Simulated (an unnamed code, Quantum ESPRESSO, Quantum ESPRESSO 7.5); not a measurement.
**Pt: work function by face**

Which face of Pt holds its electrons most tightly, and does packing explain the order?

Program: Quantum ESPRESSO 7.5. Level of theory: plane-wave DFT, PBE, GBRV ultrasoft pseudopotentials (geometry and cross-check by the unnamed code with PAW datasets; geometry under PBE). Results are calculated unless marked as measured.

The experiments to compare with:

“Anisotropic work function of elemental crystals” (2019, arxiv:1902.07811) quotes from earlier work for Pt (clean single-crystal faces): work function of (111) (clean (111) face) 5.91 eV; work function of (100) (clean (100) face, which reconstructs) 5.7 eV; work function of (110) (clean (110) face, which reconstructs) 5.53 eV.

## Step 1: The starting structure

The cell holds 5 atoms: 5 Pt. Its edges and angles: a = 2.772 Å, b = 2.772 Å, c = 25.053 Å, α = 90.0°, β = 90.0°, γ = 60.0°. It derives from Pt. Vacuum lies along c.

## Step 2: Geometry from the unnamed code of (111)

The geometry comes first, from a plane-wave PAW code, so that the later runs on this slab share one structure.

File input.yaml:

```yaml
crystal:
  lattice:
    - [2.7718585823, 0.0, 0.0]
    - [1.3859292911, 2.4004999479, 0.0]
    - [0.0, 0.0, 25.0528522209]
  atoms:
    - { symbol: Pt, position: [0.6666666667, 0.6666666667, 0.3193249188] }
    - { symbol: Pt, position: [0.0, 0.0, 0.4096624594] }
    - { symbol: Pt, position: [0.3333333333, 0.3333333333, 0.5] }
    - { symbol: Pt, position: [0.6666666667, 0.6666666667, 0.5903375406] }
    - { symbol: Pt, position: [0.0, 0.0, 0.6806750812] }
kpoints:
  mp_grid: { grid: [12, 12, 1] }
hamiltonian:
  xc: pbe
scf:
  occupations: { method: fermi_dirac, width: 0.1 }
  convergence: { dr2_threshold: 1.0e-08 }
efield:
  axis: 3
  dipole_correction: true
  ramp_position: 0.97
  ramp_width: 0.04
relax:
  f_tol: 0.01
  constraints: [{ sites: [2] }]
output:
  write_potential: true
  write_density: true
  volumetric_format: npy
```

Started as:

```bash
dft run input.yaml --threads 4 --pin off --max-ram 8192MiB --backend cpu --events-out ev --progress --plain --runs-dir out
```

Numbers of over 12 decimals in the logs are rounded to 6 here.

Output:

```text
Engine: dft, aarch64-unknown-linux-gnu
Pseudopotentials: kind: paw
Pseudopotential: Pt, paw, valence charge 18, recommended cutoff 420 eV (normal), Pt.paw
Functional definition: PBE
  parameter kappa = 0.804
  parameter beta = 0.066725
  exchange = pbe_x(kappa = kappa, mu = beta*pi^2/3)
  correlation = pbe_c(beta = beta)
Crystal: 5 atoms, lattice volume = 166.698 Å³
Basis set: ecut = 420 eV, 3287 PW (Γ), exchange–correlation on 40×40×360 points (8 copies of the dense FFT grid, shifted against one another)
Bands: 54, of which v1, the nominal top of the filled ones, is band 45 counted from 1 (44 counted from 0)
Symmetry: 6 space group operations
k-points: 19 of 144 (time reversal used)
Non-local potential: Pt, projectors of the file, l = 0: 3, l = 1: 2, l = 2: 2, l = 3: 1
PAW form: soft (Blöchl's): semilocal exchange-correlation on the pseudo side does not see the compensation charge
PAW one-centre angular grid: Pt, 590 points (default); XC on 64 Gauss nodes
Initial density: superposition of atomic densities (neutral atoms: chi_scale 0, normalization atom), corrected by the library's trained network
Initial wavefunctions: pseudopotential atomic-orbital guess
Functional: x = pbe(κ = 0.804, μ = 0.219515), c = pbe(β = 0.066725)
SCF iter   1: F=—  HF=-62614.011808 eV  |F-HF|=—  |Δ(HF+E_count)|=         —  Δρ=9.53e-3  dr2=1.57e0  ethr=1.77e-3  p=0.000 e·Å  D=2.73e-4 V/Å  ΔV_dip=-0.01 eV  dr2_dipole=2.53e-4  V_vac-E_F(+/−)=5.18/5.18 eV  ⟨swp⟩=8.4  Hψ=4539  notcnv=0  defer=6
efield: sawtooth ramp at fractional position 0.9700 (set: `efield.ramp_position`, or a place that a band, a saddle search or an elastic batch's reference lends), width 0.0400; the density the first Hamiltonian is built on has a dipole p = 0.000 e·Å; the dipole correction subtracts the counter field D = 2.73e-4 V/Å, which shifts the + side's vacuum level by -0.01 eV against the − side's; the planar-averaged density in the ramp window peaks in size at 1.1e-5 e/Å³
preconditioner: auto → LDOS  [metal: Δε(μ)=0.015 eV  Ē_g=7.553 eV  σ=0.100 eV  W_gap=0.04  n_scr=18 (ndim 8)  ℏωp=20.3 eV  f_vac=0.502  D(μ)=9.03/eV (n_scr^D=102)  β→1.0]
SCF iter   2: F=—  HF=-62613.991189 eV  |F-HF|=—  |Δ(HF+E_count)|=   2.06e-2  Δρ=4.66e-3  dr2=1.87e-1  ethr=1.74e-3  p=0.000 e·Å  D=2.87e-4 V/Å  ΔV_dip=-0.01 eV  dr2_dipole=1.50e-4  V_vac-E_F(+/−)=5.63/5.64 eV  ⟨swp⟩=1.7  Hψ=1235  notcnv=0  defer=8
SCF iter   3: F=—  HF=-62613.989157 eV  |F-HF|=—  |Δ(HF+E_count)|=   2.03e-3  Δρ=2.50e-3  dr2=7.87e-2  ethr=2.08e-4  p=-0.000 e·Å  D=-2.81e-4 V/Å  ΔV_dip=0.01 eV  dr2_dipole=3.81e-5  V_vac-E_F(+/−)=5.60/5.59 eV  ⟨swp⟩=2.4  Hψ=1453  notcnv=0  defer=14
SCF iter   4: F=—  HF=-62613.984248 eV  |F-HF|=—  |Δ(HF+E_count)|=   4.91e-3  Δρ=5.61e-4  dr2=2.28e-3  ethr=8.74e-5  p=0.000 e·Å  D=4.03e-5 V/Å  ΔV_dip=-0.00 eV  dr2_dipole=3.14e-5  V_vac-E_F(+/−)=5.70/5.70 eV  ⟨swp⟩=2.1  Hψ=1406  notcnv=0  defer=14
SCF iter   5: F=—  HF=-62613.984041 eV  |F-HF|=—  |Δ(HF+E_count)|=   2.06e-4  Δρ=1.97e-4  dr2=6.45e-5  ethr=2.53e-6  p=-0.000 e·Å  D=-5.03e-5 V/Å  ΔV_dip=0.00 eV  dr2_dipole=1.94e-5  V_vac-E_F(+/−)=5.68/5.68 eV  ⟨swp⟩=2.6  Hψ=1583  notcnv=0  defer=14
SCF iter   6: F=—  HF=-62613.984080 eV  |F-HF|=—  |Δ(HF+E_count)|=   3.89e-5  Δρ=4.55e-5  dr2=1.71e-5  ethr=7.16e-8  p=-0.000 e·Å  D=-1.33e-5 V/Å  ΔV_dip=0.00 eV  dr2_dipole=4.82e-6  V_vac-E_F(+/−)=5.67/5.67 eV  ⟨swp⟩=2.4  Hψ=1634  notcnv=0  defer=14
SCF iter   7: F=—  HF=-62613.984058 eV  |F-HF|=—  |Δ(HF+E_count)|=   2.18e-5  Δρ=2.20e-5  dr2=3.12e-6  ethr=1.90e-8  p=-0.000 e·Å  D=-1.09e-5 V/Å  ΔV_dip=0.00 eV  dr2_dipole=9.06e-7  V_vac-E_F(+/−)=5.67/5.67 eV  ⟨swp⟩=1.3  Hψ=1097  notcnv=0  defer=14
SCF iter   8: F=—  HF=-62613.984067 eV  |F-HF|=—  |Δ(HF+E_count)|=   8.66e-6  Δρ=1.01e-5  dr2=5.72e-7  ethr=3.47e-9  p=0.000 e·Å  D=8.27e-7 V/Å  ΔV_dip=-0.00 eV  dr2_dipole=4.39e-8  V_vac-E_F(+/−)=5.67/5.67 eV  ⟨swp⟩=1.6  Hψ=1165  notcnv=0  defer=13
SCF iter   9: F=—  HF=-62613.984067 eV  |F-HF|=—  |Δ(HF+E_count)|=   6.43e-8  Δρ=5.59e-6  dr2=1.59e-7  ethr=6.36e-10  p=-0.000 e·Å  D=-3.87e-7 V/Å  ΔV_dip=0.00 eV  dr2_dipole=4.94e-12  V_vac-E_F(+/−)=5.67/5.67 eV  ⟨swp⟩=1.5  Hψ=1186  notcnv=0  defer=13
SCF iter  10: F=—  HF=-62613.984067 eV  |F-HF|=—  |Δ(HF+E_count)|=   4.46e-8  Δρ=2.70e-6  dr2=3.58e-8  ethr=1.77e-10  p=0.000 e·Å  D=1.13e-6 V/Å  ΔV_dip=-0.00 eV  dr2_dipole=1.08e-9  V_vac-E_F(+/−)=5.67/5.67 eV  ⟨swp⟩=1.3  Hψ=1050  notcnv=0  defer=13
SCF iter  11: F=-62613.984067 eV  HF=-62613.984067 eV  |F-HF|=1.60e-10  |Δ(HF+E_count)|=   1.41e-8  Δρ=5.88e-7  dr2=1.99e-9  ethr=1.11e-11  p=0.000 e·Å  D=5.18e-7 V/Å  ΔV_dip=-0.00 eV  dr2_dipole=2.85e-10  V_vac-E_F(+/−)=5.67/5.67 eV  ⟨swp⟩=10.0  Hψ=7036  notcnv=0
SCF 1 converged in 11 iterations: F = -62613.984067 eV  dr2 = 1.99e-9
  greatest PAW one-centre occupation: 1.000 electrons in one spin orbital (limit 2), on the Pt atom at site 2 (counted from 0), in its partial waves of l = 0
relax step   1: F+E_penalty+E_count = -62613.98406694 eV  Δ(F+E_penalty+E_count) = +0.000e0 eV  max|allowed force component| = 5.461e-1 eV/Å  Δτ_max = 0.0000 Å  (11 SCF iters, accepted)
Initial density: handed on by an earlier stage of this run
Initial wavefunctions: those handed on with the density
iter 1 solved again at ethr=3.21e-4 eV; its pass at ethr=3.10e-3 eV (dr2=2.89e-1 eV) is discarded
SCF iter   1: F=—  HF=-62614.077323 eV  |F-HF|=—  |Δ(HF+E_count)|=         —  Δρ=1.58e-2  dr2=2.80e-1  ethr=3.21e-4  p=-0.000 e·Å  D=-1.18e-6 V/Å  ΔV_dip=0.00 eV  dr2_dipole=7.81e-9  V_vac-E_F(+/−)=5.75/5.75 eV  ⟨swp⟩=1.8  Hψ=4275  notcnv=0  defer=12
efield: sawtooth ramp at fractional position 0.9700 (set: `efield.ramp_position`, or a place that a band, a saddle search or an elastic batch's reference lends), width 0.0400; the density the first Hamiltonian is built on has a dipole p = -0.000 e·Å; the dipole correction subtracts the counter field D = -1.18e-6 V/Å, which shifts the + side's vacuum level by +0.00 eV against the − side's; the planar-averaged density in the ramp window peaks in size at 9.7e-7 e/Å³
preconditioner: auto → LDOS  [metal: Δε(μ)=0.003 eV  Ē_g=7.406 eV  σ=0.100 eV  W_gap=0.01  n_scr=18 (ndim 8)  ℏωp=20.3 eV  f_vac=0.488  D(μ)=9.06/eV (n_scr^D=102)  β→1.0]
SCF iter   2: F=—  HF=-62614.071979 eV  |F-HF|=—  |Δ(HF+E_count)|=   5.34e-3  Δρ=7.79e-3  dr2=3.27e-1  ethr=3.12e-4  p=0.001 e·Å  D=1.20e-3 V/Å  ΔV_dip=-0.03 eV  dr2_dipole=1.46e-2  V_vac-E_F(+/−)=5.61/5.64 eV  ⟨swp⟩=2.7  Hψ=1830  notcnv=0  defer=13
[...]
SCF iter   6: F=—  HF=-62614.040722 eV  |F-HF|=—  |Δ(HF+E_count)|=   3.00e-5  Δρ=1.23e-4  dr2=6.44e-5  ethr=8.45e-7  p=0.000 e·Å  D=9.95e-6 V/Å  ΔV_dip=-0.00 eV  dr2_dipole=2.36e-6  V_vac-E_F(+/−)=5.72/5.72 eV  ⟨swp⟩=1.2  Hψ=1083  notcnv=0  defer=21
SCF iter   7: F=—  HF=-62614.040718 eV  |F-HF|=—  |Δ(HF+E_count)|=   4.13e-6  Δρ=3.96e-5  dr2=1.12e-5  ethr=7.16e-8  p=0.000 e·Å  D=8.47e-6 V/Å  ΔV_dip=-0.00 eV  dr2_dipole=1.93e-6  V_vac-E_F(+/−)=5.72/5.72 eV  ⟨swp⟩=2.1  Hψ=1483  notcnv=0  defer=21
SCF iter   8: F=—  HF=-62614.040705 eV  |F-HF|=—  |Δ(HF+E_count)|=   1.22e-5  Δρ=1.55e-5  dr2=1.33e-6  ethr=1.25e-8  p=0.000 e·Å  D=3.56e-6 V/Å  ΔV_dip=-0.00 eV  dr2_dipole=1.30e-7  V_vac-E_F(+/−)=5.72/5.72 eV  ⟨swp⟩=1.2  Hψ=1045  notcnv=0  defer=21
SCF iter   9: F=—  HF=-62614.040717 eV  |F-HF|=—  |Δ(HF+E_count)|=   1.18e-5  Δρ=6.40e-6  dr2=1.57e-7  ethr=1.48e-9  p=-0.000 e·Å  D=-1.99e-6 V/Å  ΔV_dip=0.00 eV  dr2_dipole=7.60e-10  V_vac-E_F(+/−)=5.72/5.72 eV  ⟨swp⟩=2.1  Hψ=1310  notcnv=0  defer=21
SCF iter  10: F=—  HF=-62614.040717 eV  |F-HF|=—  |Δ(HF+E_count)|=   4.61e-8  Δρ=2.21e-6  dr2=3.35e-8  ethr=1.74e-10  p=0.000 e·Å  D=7.75e-7 V/Å  ΔV_dip=-0.00 eV  dr2_dipole=2.34e-9  V_vac-E_F(+/−)=5.72/5.72 eV  ⟨swp⟩=2.2  Hψ=1490  notcnv=0  defer=21
SCF iter  11: F=-62614.040717 eV  HF=-62614.040717 eV  |F-HF|=4.47e-9  |Δ(HF+E_count)|=   2.75e-9  Δρ=1.07e-6  dr2=8.24e-9  ethr=1.11e-11  p=-0.000 e·Å  D=-1.41e-6 V/Å  ΔV_dip=0.00 eV  dr2_dipole=7.44e-10  V_vac-E_F(+/−)=5.72/5.72 eV  ⟨swp⟩=10.0  Hψ=7270  notcnv=0
SCF 3 converged in 11 iterations: F = -62614.040717 eV  dr2 = 8.24e-9
relax step   3: F+E_penalty+E_count = -62614.04071718 eV  Δ(F+E_penalty+E_count) = -1.744e-2 eV  max|allowed force component| = 5.627e-2 eV/Å  Δτ_max = 0.0738 Å  (11 SCF iters, accepted)
SCF iter   1: F=—  HF=-62614.041573 eV  |F-HF|=—  |Δ(HF+E_count)|=         —  Δρ=1.05e-3  dr2=2.09e-3  ethr=4.00e-5  p=-0.000 e·Å  D=-1.49e-6 V/Å  ΔV_dip=0.00 eV  dr2_dipole=4.83e-10  V_vac-E_F(+/−)=5.73/5.73 eV  ⟨swp⟩=2.3  Hψ=1940  notcnv=0  defer=21
efield: sawtooth ramp at fractional position 0.9700 (set: `efield.ramp_position`, or a place that a band, a saddle search or an elastic batch's reference lends), width 0.0400; the density the first Hamiltonian is built on has a dipole p = -0.000 e·Å; the dipole correction subtracts the counter field D = -1.49e-6 V/Å, which shifts the + side's vacuum level by +0.00 eV against the − side's; the planar-averaged density in the ramp window peaks in size at 3.3e-6 e/Å³
preconditioner: auto → LDOS  [metal: Δε(μ)=0.022 eV  Ē_g=7.445 eV  σ=0.100 eV  W_gap=0.06  n_scr=18 (ndim 8)  ℏωp=20.3 eV  f_vac=0.492  D(μ)=9.37/eV (n_scr^D=114)  β→1.0]
SCF iter   2: F=—  HF=-62614.041472 eV  |F-HF|=—  |Δ(HF+E_count)|=   1.00e-4  Δρ=5.06e-4  dr2=1.92e-3  ethr=2.32e-6  p=0.000 e·Å  D=7.49e-5 V/Å  ΔV_dip=-0.00 eV  dr2_dipole=6.57e-5  V_vac-E_F(+/−)=5.72/5.72 eV  ⟨swp⟩=2.7  Hψ=1858  notcnv=0  defer=21
SCF iter   3: F=—  HF=-62614.041272 eV  |F-HF|=—  |Δ(HF+E_count)|=   2.01e-4  Δρ=1.98e-4  dr2=3.33e-4  ethr=2.14e-6  p=0.000 e·Å  D=2.73e-5 V/Å  ΔV_dip=-0.00 eV  dr2_dipole=1.66e-5  V_vac-E_F(+/−)=5.73/5.73 eV  ⟨swp⟩=2.0  Hψ=1463  notcnv=0  defer=21
SCF iter   4: F=—  HF=-62614.041269 eV  |F-HF|=—  |Δ(HF+E_count)|=   2.71e-6  Δρ=1.01e-4  dr2=8.95e-5  ethr=3.70e-7  p=0.000 e·Å  D=1.29e-5 V/Å  ΔV_dip=-0.00 eV  dr2_dipole=1.15e-6  V_vac-E_F(+/−)=5.73/5.73 eV  ⟨swp⟩=2.0  Hψ=1478  notcnv=0  defer=21
SCF iter   5: F=—  HF=-62614.041264 eV  |F-HF|=—  |Δ(HF+E_count)|=   5.44e-6  Δρ=4.03e-5  dr2=9.83e-6  ethr=9.94e-8  p=0.000 e·Å  D=1.65e-6 V/Å  ΔV_dip=-0.00 eV  dr2_dipole=8.73e-8  V_vac-E_F(+/−)=5.73/5.73 eV  ⟨swp⟩=2.0  Hψ=1479  notcnv=0  defer=21
SCF iter   6: F=—  HF=-62614.041266 eV  |F-HF|=—  |Δ(HF+E_count)|=   2.59e-6  Δρ=1.82e-5  dr2=9.57e-7  ethr=1.09e-8  p=-0.000 e·Å  D=-2.64e-6 V/Å  ΔV_dip=0.00 eV  dr2_dipole=8.02e-8  V_vac-E_F(+/−)=5.73/5.73 eV  ⟨swp⟩=2.0  Hψ=1499  notcnv=0  defer=21
SCF iter   7: F=—  HF=-62614.041266 eV  |F-HF|=—  |Δ(HF+E_count)|=   1.43e-7  Δρ=6.60e-6  dr2=3.23e-7  ethr=1.06e-9  p=-0.000 e·Å  D=-2.55e-6 V/Å  ΔV_dip=0.00 eV  dr2_dipole=6.02e-8  V_vac-E_F(+/−)=5.73/5.73 eV  ⟨swp⟩=1.2  Hψ=1068  notcnv=0  defer=21
SCF iter   8: F=—  HF=-62614.041266 eV  |F-HF|=—  |Δ(HF+E_count)|=   4.19e-8  Δρ=2.16e-6  dr2=2.13e-8  ethr=3.59e-10  p=-0.000 e·Å  D=-1.02e-6 V/Å  ΔV_dip=0.00 eV  dr2_dipole=2.06e-9  V_vac-E_F(+/−)=5.73/5.73 eV  ⟨swp⟩=1.1  Hψ=1008  notcnv=0  defer=21
SCF iter   9: F=-62614.041266 eV  HF=-62614.041266 eV  |F-HF|=1.31e-10  |Δ(HF+E_count)|=   9.42e-9  Δρ=9.97e-7  dr2=3.35e-9  ethr=1.11e-11  p=-0.000 e·Å  D=-8.95e-7 V/Å  ΔV_dip=0.00 eV  dr2_dipole=5.25e-11  V_vac-E_F(+/−)=5.73/5.73 eV  ⟨swp⟩=9.4  Hψ=6959  notcnv=0
SCF 4 converged in 9 iterations: F = -62614.041266 eV  dr2 = 3.35e-9
relax step   4: F+E_penalty+E_count = -62614.04126639 eV  Δ(F+E_penalty+E_count) = -5.492e-4 eV  max|allowed force component| = 1.606e-3 eV/Å  Δτ_max = 0.0119 Å  (9 SCF iters, accepted)
NSCF: frozen V_eff on 19 k-points
the band table was solved once a step of the walk had ended and its energy, with any forces and stress, was formed, with the checks that follow a solve (5172 applications of the Hamiltonian). They found nothing against the state; the energy, forces and stress were not computed again (output.eigenvalues in the input reference)
SCF converged after 9 iterations
Free energy (F): -62614.041266 eV
Harris-Foulkes:  -62614.041266 eV  (|F-HF|=1.31e-10)
Internal energy: -62613.745499 eV  (E = F + TS)
E sigma→0 (E₀):  -62613.893383 eV
Entropy (-TS):   -0.295768 eV (-59.154 meV/atom)
Fermi energy:    7.384408 eV
Dipole field:    D = -0.000012 V/Å  (p = -0.000011 e·Å, saw-weighted, corrected)
Work function:   Φ+ = 5.7293 eV   Φ− = 5.7290 eV
Levels:          The Fermi level and band energies are counted from a zero that moves with the ramp; work functions are not
--- Per-component energies (eV) ---
  E_band       = -2050.877563
  E_kinetic    = 3183.069708
  E_local      = -142771.427929  (includes V_loc(G=0)·N_el)
  E_nonlocal   = 1000.082402
  E_hartree    = 69744.923514
  E_xc         = -1305.883380
  E_vxc        = -1509.972329  (∫ρ·V_xc dr)
  E_paw        = -47269.961966  (= ΣΔE_a)
  E_vpaw       = -1442.473181  (= ΣTr[D̂ρ^β])
  E_aug_tail   = 0.001030  (compensation charges beyond the density's cutoff)
  E_efield     = 0.000000  (sawtooth field / dipole correction)
  E_vefield    = 0.000261  (∫n·V_field dr)
  E_ewald      = 54805.451122
  E_smearing   = -0.295768  (= −TS)
  E_closure    = -0.000000  (closes the sum)
  Σ components = -62614.041266   (vs F -62614.041266, Δ=0.00e0)
--- Forces (eV/Å), atoms counted from 1 ---
  atom   1  Pt    -0.00000000     0.00000000     0.00160384
  atom   2  Pt    -0.00000000     0.00000000     0.00102820
  atom   3  Pt     0.00000000     0.00000000     0.00000412
  atom   4  Pt     0.00000000    -0.00000000    -0.00102918
  atom   5  Pt    -0.00000000    -0.00000000    -0.00160614
  max |Σ_I F_I| component: 8.45e-7 eV/Å
--- Band table (eV; the first three rows and the last of 19) ---
  k-point 0: bands = [... 41 lower, 6.0636, 6.0636, 6.5358, 6.5358, 7.0972, 7.0972, 7.1874, 7.3569, ... 5 higher]
  k-point 1: bands = [... 41 lower, 6.0672, 6.0691, 6.2596, 6.4644, 6.5270, 7.0187, 7.0936, 7.3666, ... 5 higher]
  k-point 2: bands = [... 41 lower, 5.5564, 5.8023, 6.0337, 6.4994, 6.5031, 7.0769, 7.3885, 7.6489, ... 5 higher]
  k-point 18: bands = [... 41 lower, 6.8300, 7.0431, 7.1465, 7.1465, 12.2022, 12.2022, 12.2711, 12.9413, ... 5 higher]
--- Relaxed structure (4 steps of the walk, 4 accepted, 0 SCFs on fresh bases) ---
  F+E_penalty+E_count = -62614.04126639 eV   max|allowed force component| = 1.606e-3 eV/Å
  atoms:
    - { symbol: Pt, position: [0.666667, 0.666667, 0.314092] }
    - { symbol: Pt, position: [0, -6.702039980576816e-19, 0.407659] }
    - { symbol: Pt, position: [0.333333, 0.333333, 0.500000] }
    - { symbol: Pt, position: [0.666667, 0.666667, 0.592341] }
    - { symbol: Pt, position: [0, 1.7502160773730484e-18, 0.685908] }
```

Run time: 19 s. Hardware: 4 threads of Arm Neoverse V2, shared host; peak memory 0.52 GiB.

Step by step:

```
step  energy less that of the first step (eV)  largest force component (eV/Å)
   1                                   0.0000                          0.5461
   2                                  -0.0392                          0.2982
   3                                  -0.0567                          0.0563
   4                                  -0.0572                          0.0016
```

Forces are held to the 6 operations that the run works with; a distortion that breaks them can't arise in this run.

The atoms that moved most (Å):

```
atom     dx     dy      dz  length
 Pt5  0.000  0.000   0.131   0.131
 Pt1  0.000  0.000  -0.131   0.131
 Pt4  0.000  0.000   0.050   0.050
 Pt2  0.000  0.000  -0.050   0.050
```

The relaxation lowers the energy by 11 meV an atom. Held were the atoms numbered 3; the forces quoted are those on the free ones.

Read from the output:

* free energy: -62614.0413 eV
* energy at zero smearing: -62613.8934 eV
* smearing term TS: 0.2958 eV
* Fermi energy: 7.384 eV
* symmetry operations: 6
* work function of the upper face: 5.729 eV
* work function of the lower face: 5.729 eV
* dipole along the normal: -1.07e-5 e·Å

(Part 1 of 6 ends here.)

[Logs are printed without paths, hosts, clocks, repeated set-up lines and the standing remarks that a program may print on its own settings, such as how far it seeks lower states.]

[Hosts, paths, dates, database ids (printed as entryN), source tags and the programs' standing remarks are cut or masked in the printed files.]

[Maps of the electrostatic potential energy from the unnamed code leave out the sawtooth potential of an applied field or a dipole correction, so their vacuum need not be flat; planar profiles and work functions include it.]
